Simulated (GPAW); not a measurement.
# Near-edge structure at the C K edge of C on a N site in YN, part 3 of 3

Aim: near-edge spectra at the defect, next to it and farther off in C on a N site in YN.

GPAW 26.7.0; X-ray absorption from dipole matrix elements to empty bands, plane-wave PAW PBE.

So far. Step 5 (Spectrum with XCH, C atom 9): Main maxima below 24 eV (height): 2.4 eV (0.71), 4.1 eV (1.33), 5.9 eV (2.25), 9.9 eV (2.19) and 12.6 eV (1.40). A K edge sees empty p states; the first features are C p mixed into the empty d states of the Y neighbours, and the broad ones above probably into the cations' higher empty bands. Step 5 (Spectrum with XCH, C atom 9): The total-energy difference is 279.29 eV. The functional leaves an error of a few eV in such absolute values.

## 7. Spectrum with XCH, N atom 16

The holes are 6.9 Å apart. The excited electron is kept in the cell, where it fills the lowest empty states and screens the hole. After the field has converged, empty bands are computed with the density fixed and the dipole matrix elements are summed.

The absorber has 6 Y at 2.43 Å (octahedral; 4.9 Å from the defect atom).

Contents of xas.py:

```python
import numpy as np
from ase import Atoms
from ase.parallel import parprint, paropen
from gpaw import GPAW, PW, FermiDirac, Mixer, MixerDif, setup_paths
from gpaw.test import gen
setup_paths.insert(0, '.')
gen('N', name='fch1s', xcname='PBE', corehole=(1, 0, 1), write_xml=True)
from gpaw.mpi import world
world.barrier()

atoms = Atoms('Y8CN7',
    cell=[[0, 4.877, 4.877],
     [4.877, 0, 4.877],
     [4.877, 4.877, 0]],
    scaled_positions=[[0, 0, 0],
     [0.9987173, 0.9987173, 0.5012827],
     [0.9987173, 0.5012827, 0.9987173],
     [0.5012827, 0.9987173, 0.9987173],
     [0.9987173, 0.5012827, 0.5012827],
     [0.5012827, 0.9987173, 0.5012827],
     [0.5012827, 0.5012827, 0.9987173],
     [0.5, 0.5, 0.5],
     [0.25, 0.25, 0.25],
     [0.2500067, 0.2500067, 0.7499933],
     [0.2500067, 0.7499933, 0.2500067],
     [0.7499933, 0.2500067, 0.2500067],
     [0.2500067, 0.7499933, 0.7499933],
     [0.7499933, 0.2500067, 0.7499933],
     [0.7499933, 0.7499933, 0.2500067],
     [0.75, 0.75, 0.75]],
    magmoms=[0.0, 0.0, 0.0, 0.0, 0.0, 0.0, 0.0, 0.0, 0.5, 0.0, 0.0, 0.0, 0.0, 0.0, 0.0, 0.0],
    pbc=True)
atoms.calc = calc = GPAW(legacy_gpaw=True, mode=PW(450, force_complex_dtype=True), xc='PBE', setups={15: 'fch1s'},
    kpts={'size': (3, 3, 3), 'gamma': True}, occupations=FermiDirac(0.1),
    charge=-1, mixer=MixerDif(0.05, 8, 50), maxiter=150,
    convergence={'density': 0.0001, 'eigenstates': 1e-6}, txt='scf.txt')
energy = atoms.get_potential_energy() + calc.get_reference_energy()
ef = calc.get_fermi_level()
out = dict(energy=energy, fermi=ef, forces=atoms.get_forces().tolist(), magmoms=atoms.get_magnetic_moments().tolist())
parprint(f'all-electron energy {energy:.4f} eV, Fermi level {ef:.4f} eV')
ev = np.array([[calc.get_eigenvalues(k, s) for k in range(len(calc.get_ibz_k_points()))] for s in range(calc.get_number_of_spins())])
out['homo'], out['lumo'], out['counts'] = ev[ev < ef].max(), ev[ev > ef].min(), sorted(set((ev < ef).sum((0, 2)).tolist()))
out['filled'] = (ev[:, 0] < ef).sum(1).tolist()

from ase.units import Ha
from gpaw.xas import dipole_matrix_elements
nb = int(calc.get_number_of_electrons() / 2) + 150
top, nb = nb, nb + 8 + nb // 12
nscf = calc.fixed_density(kpts={'size': (3, 3, 3), 'gamma': True}, nbands=nb,
    convergence={'bands': top, 'eigenstates': 5e-3}, maxiter=60, txt='nscf.txt')
cell = atoms.cell.array
ops = [cell.T @ U.T @ np.linalg.inv(cell.T) for U in nscf.wfs.kd.symmetry.op_scc]
E = np.arange(-6, 28, 0.1)
fwhm = np.interp(E, [4, 25], [0.9, 3.5])
Y, X, zero, highest = 0, 0, 1e9, 1e9
for spin in range(nscf.get_number_of_spins()):
    wfs = nscf.wfs
    mine = wfs.bd.get_slice()  # this rank's bands
    A = dipole_matrix_elements(wfs.setups[15])
    eps = np.zeros((wfs.kd.nibzkpts, nb))
    d = np.zeros((3, A.shape[1], wfs.kd.nibzkpts, nb), complex)
    for kpt in wfs.kpt_u:
        if kpt.s == spin and 15 in kpt.P_ani:
            eps[kpt.k, mine] = kpt.eps_n * Ha
            d[:, :, kpt.k, mine] = (kpt.weight * wfs.nspins / 2) ** 0.5 * np.inner(A, kpt.P_ani[15])
    world.sum(eps)
    world.sum(d)
    T = np.einsum('amkn,bmkn->abkn', d, d.conj()).real
    T = sum(np.einsum('ai,ijkn,bj->abkn', R, T, R) for R in ops) / len(ops)
    empty = eps > ef
    zero, highest = min(zero, eps[empty].min()), min(highest, eps[:, top - 1].min())
    lines = [(eps, T, empty)] if spin == 0 else lines + [(eps, T, empty)]
for eps, T, empty in lines:
    f = np.einsum('aakn->akn', T).reshape(3, -1)
    x = eps.ravel() - zero
    w = np.interp(x, E, fwhm) / 2.35482
    g = np.exp(-0.5 * ((E[:, None] - x) / w) ** 2) / (w * (2 * np.pi) ** 0.5)
    Y = Y + (f * empty.ravel()) @ g.T
    X = X + (f * ~empty.ravel()) @ g.T
out.update(E=E.round(2).tolist(), xas=Y.tolist(), xes=X.tolist(), zero=zero, valid=highest - zero, nk=len(eps), nb=nb)
for i in range(0, len(E), 10):
    parprint(f'{E[i]:7.2f}', *(f'{v:10.3e}' for v in Y[:, i]))
import json
with paropen('out.json', 'w') as f:
    json.dump(out, f)
```

Started as:

```sh
$ OMP_NUM_THREADS=1 mpirun -n 4 gpaw python xas.py
```

Numbers of over 12 decimals in the logs are rounded to 6 here.

The log of the run:

```text
Input parameters:
  charge: -1
  convergence: {density: 0.0001,
                eigenstates: 1e-06}
  kpts: {gamma: True,
         size: (3, 3, 3)}
  maxiter: 150
  mixer: {backend: pulay,
          beta: 0.05,
          method: difference,
          nmaxold: 8,
          weight: 50}
  mode: {ecut: 450.000000,
         force_complex_dtype: True,
         name: pw}
  occupations: {fixmagmom: False,
[...]
2s:      -1.344151    -1.345632
2p:      -0.921356    -0.925433
*d:                   -0.065555
*f:                   -0.013847
-------------------------------
all-electron energy -747857.2421 eV, Fermi level 8.8709 eV
  -6.00  5.499e-59  5.499e-59  5.499e-59
  -5.00  1.241e-42  1.241e-42  1.241e-42
  -4.00  2.978e-29  2.978e-29  2.978e-29
  -3.00  7.603e-19  7.603e-19  7.603e-19
[...]
26.00  2.774e-04  2.774e-04  2.774e-04
  27.00  1.884e-04  1.884e-04  1.884e-04
[key lines of the parts left out:]
Converged after 20 iterations.
Dipole moment: (1.898711, 1.898711, 1.898711) |e|*Ang
Free energy:   -146.784734
Fermi level: 8.87095
```

It took 57 s on 4 MPI ranks of AMD EPYC 9R45, shared host; peak memory 0.76 GiB.

The N K spectrum, N atom 16, excited-electron core hole (neutral cell) (energy from the lowest empty level; intensity scaled to a mean of 1 over the first 20 eV):

```
E (eV)  intensity
  -2.0       0.00
  -1.5       0.00
  -1.0       0.00
  -0.5       0.04
   0.0       0.09
   0.5       0.10
   1.0       0.30
   1.5       0.48
   2.0       0.83
   2.5       0.88
   3.0       1.13
   3.5       1.83
   4.0       1.94
   4.5       1.45
   5.0       2.35
   5.5       2.53
   6.0       1.51
   6.5       1.05
   7.0       0.87
   7.5       0.85
   8.0       1.19
   8.5       1.69
   9.0       2.05
   9.5       2.12
  10.0       1.86
  10.5       1.37
  11.0       1.03
  11.5       1.01
  12.0       1.15
  12.5       1.20
  13.0       1.08
  13.5       0.86
  14.0       0.66
  14.5       0.53
  15.0       0.49
  15.5       0.48
  16.0       0.47
  16.5       0.42
  17.0       0.34
  17.5       0.27
  18.0       0.24
  18.5       0.26
  19.0       0.31
  19.5       0.39
  20.0       0.47
  20.5       0.56
  21.0       0.68
  21.5       0.84
  22.0       1.04
  22.5       1.25
  23.0       1.45
  23.5       1.61
  24.0       1.71
  24.5       1.75
  25.0       1.69
  25.5       1.56
  26.0       1.37
  26.5       1.14
  27.0       0.93
  27.5       0.75
```

Main maxima below 24 eV (height): 3.8 eV (2.06), 5.3 eV (2.70), 9.4 eV (2.14) and 12.4 eV (1.21). A K edge sees empty p states; the first features are N p mixed into the empty d states of the Y neighbours, and the broad ones above probably into the cations' higher empty bands.

The total-energy difference is 395.62 eV. The functional leaves an error of a few eV in such absolute values.

## 8. Runs not followed above

These runs aren't followed: redraws of a spectrum that repeat one shown, runs with a planted fault or a state judged unsound, or a program's part that gave no sound spectrum.

| program | step | status | elapsed |
| --- | --- | --- | --- |
| GPAW | spectrum with XCH | converged | 1.7 min |

## 9. What came out

```json
{
  "absorber and edge": "C K, atom 9 of the ground-state input (counted from 1)",
  "surroundings": "6 Y at 2.45 Å (octahedral; the defect atom itself)",
  "highest intensity below 16 eV": "5.9 eV above the zero, height 2.25",
  "photon energy of the zero (spin-polarised hole, raw)": "279.3 eV (uncertain by a few eV)"
}
```

The C K edge of atom 9, with 6 Y at 2.45 Å (octahedral; the defect atom itself), has its highest intensity of the first 16 eV at 5.9 eV above the zero, near 285 eV in photon energy (uncertain by a few eV), 2.2 times the mean level of the first 20 eV (Gaussian full width 0.9 eV up to 4 eV, rising linearly to 3.5 eV at 25 eV). The hole lies in one spin channel, while the script sums the empty states of both and takes the lower zero; where the two channels are split, this blurs and shifts the curve. The starting moments shrank to 0.00 μB or less, so this is hardly a magnetic state. In so small a cell the defects form an ordered array, and no site is far from one. The mesh is coarse (0.37 Å⁻¹ between points), so small maxima may be mesh ripples. Lifetime broadening is put in by hand, and intensities beyond about 20 eV depend on it and on the partial waves.

[Banner, clock and machine lines of the logs are left out without a mark of their own.]

[Logs are printed without paths, hosts, clocks, repeated set-up lines and the standing remarks that a program may print on its own settings, such as how far it seeks lower states.]

[Hosts, paths, dates, database ids (printed as entryN), source tags and the programs' standing remarks are cut or masked in the printed files.]

[Lists of maxima count a maximum above −3 eV only where it reaches 4 % of the highest in the window and stands out from its surroundings by 2 % of it (1.5 % where it reaches 55 %); shoulders and weaker maxima are passed over, and of the rest the first, up to two pre-edge ones and the few strongest are named.]
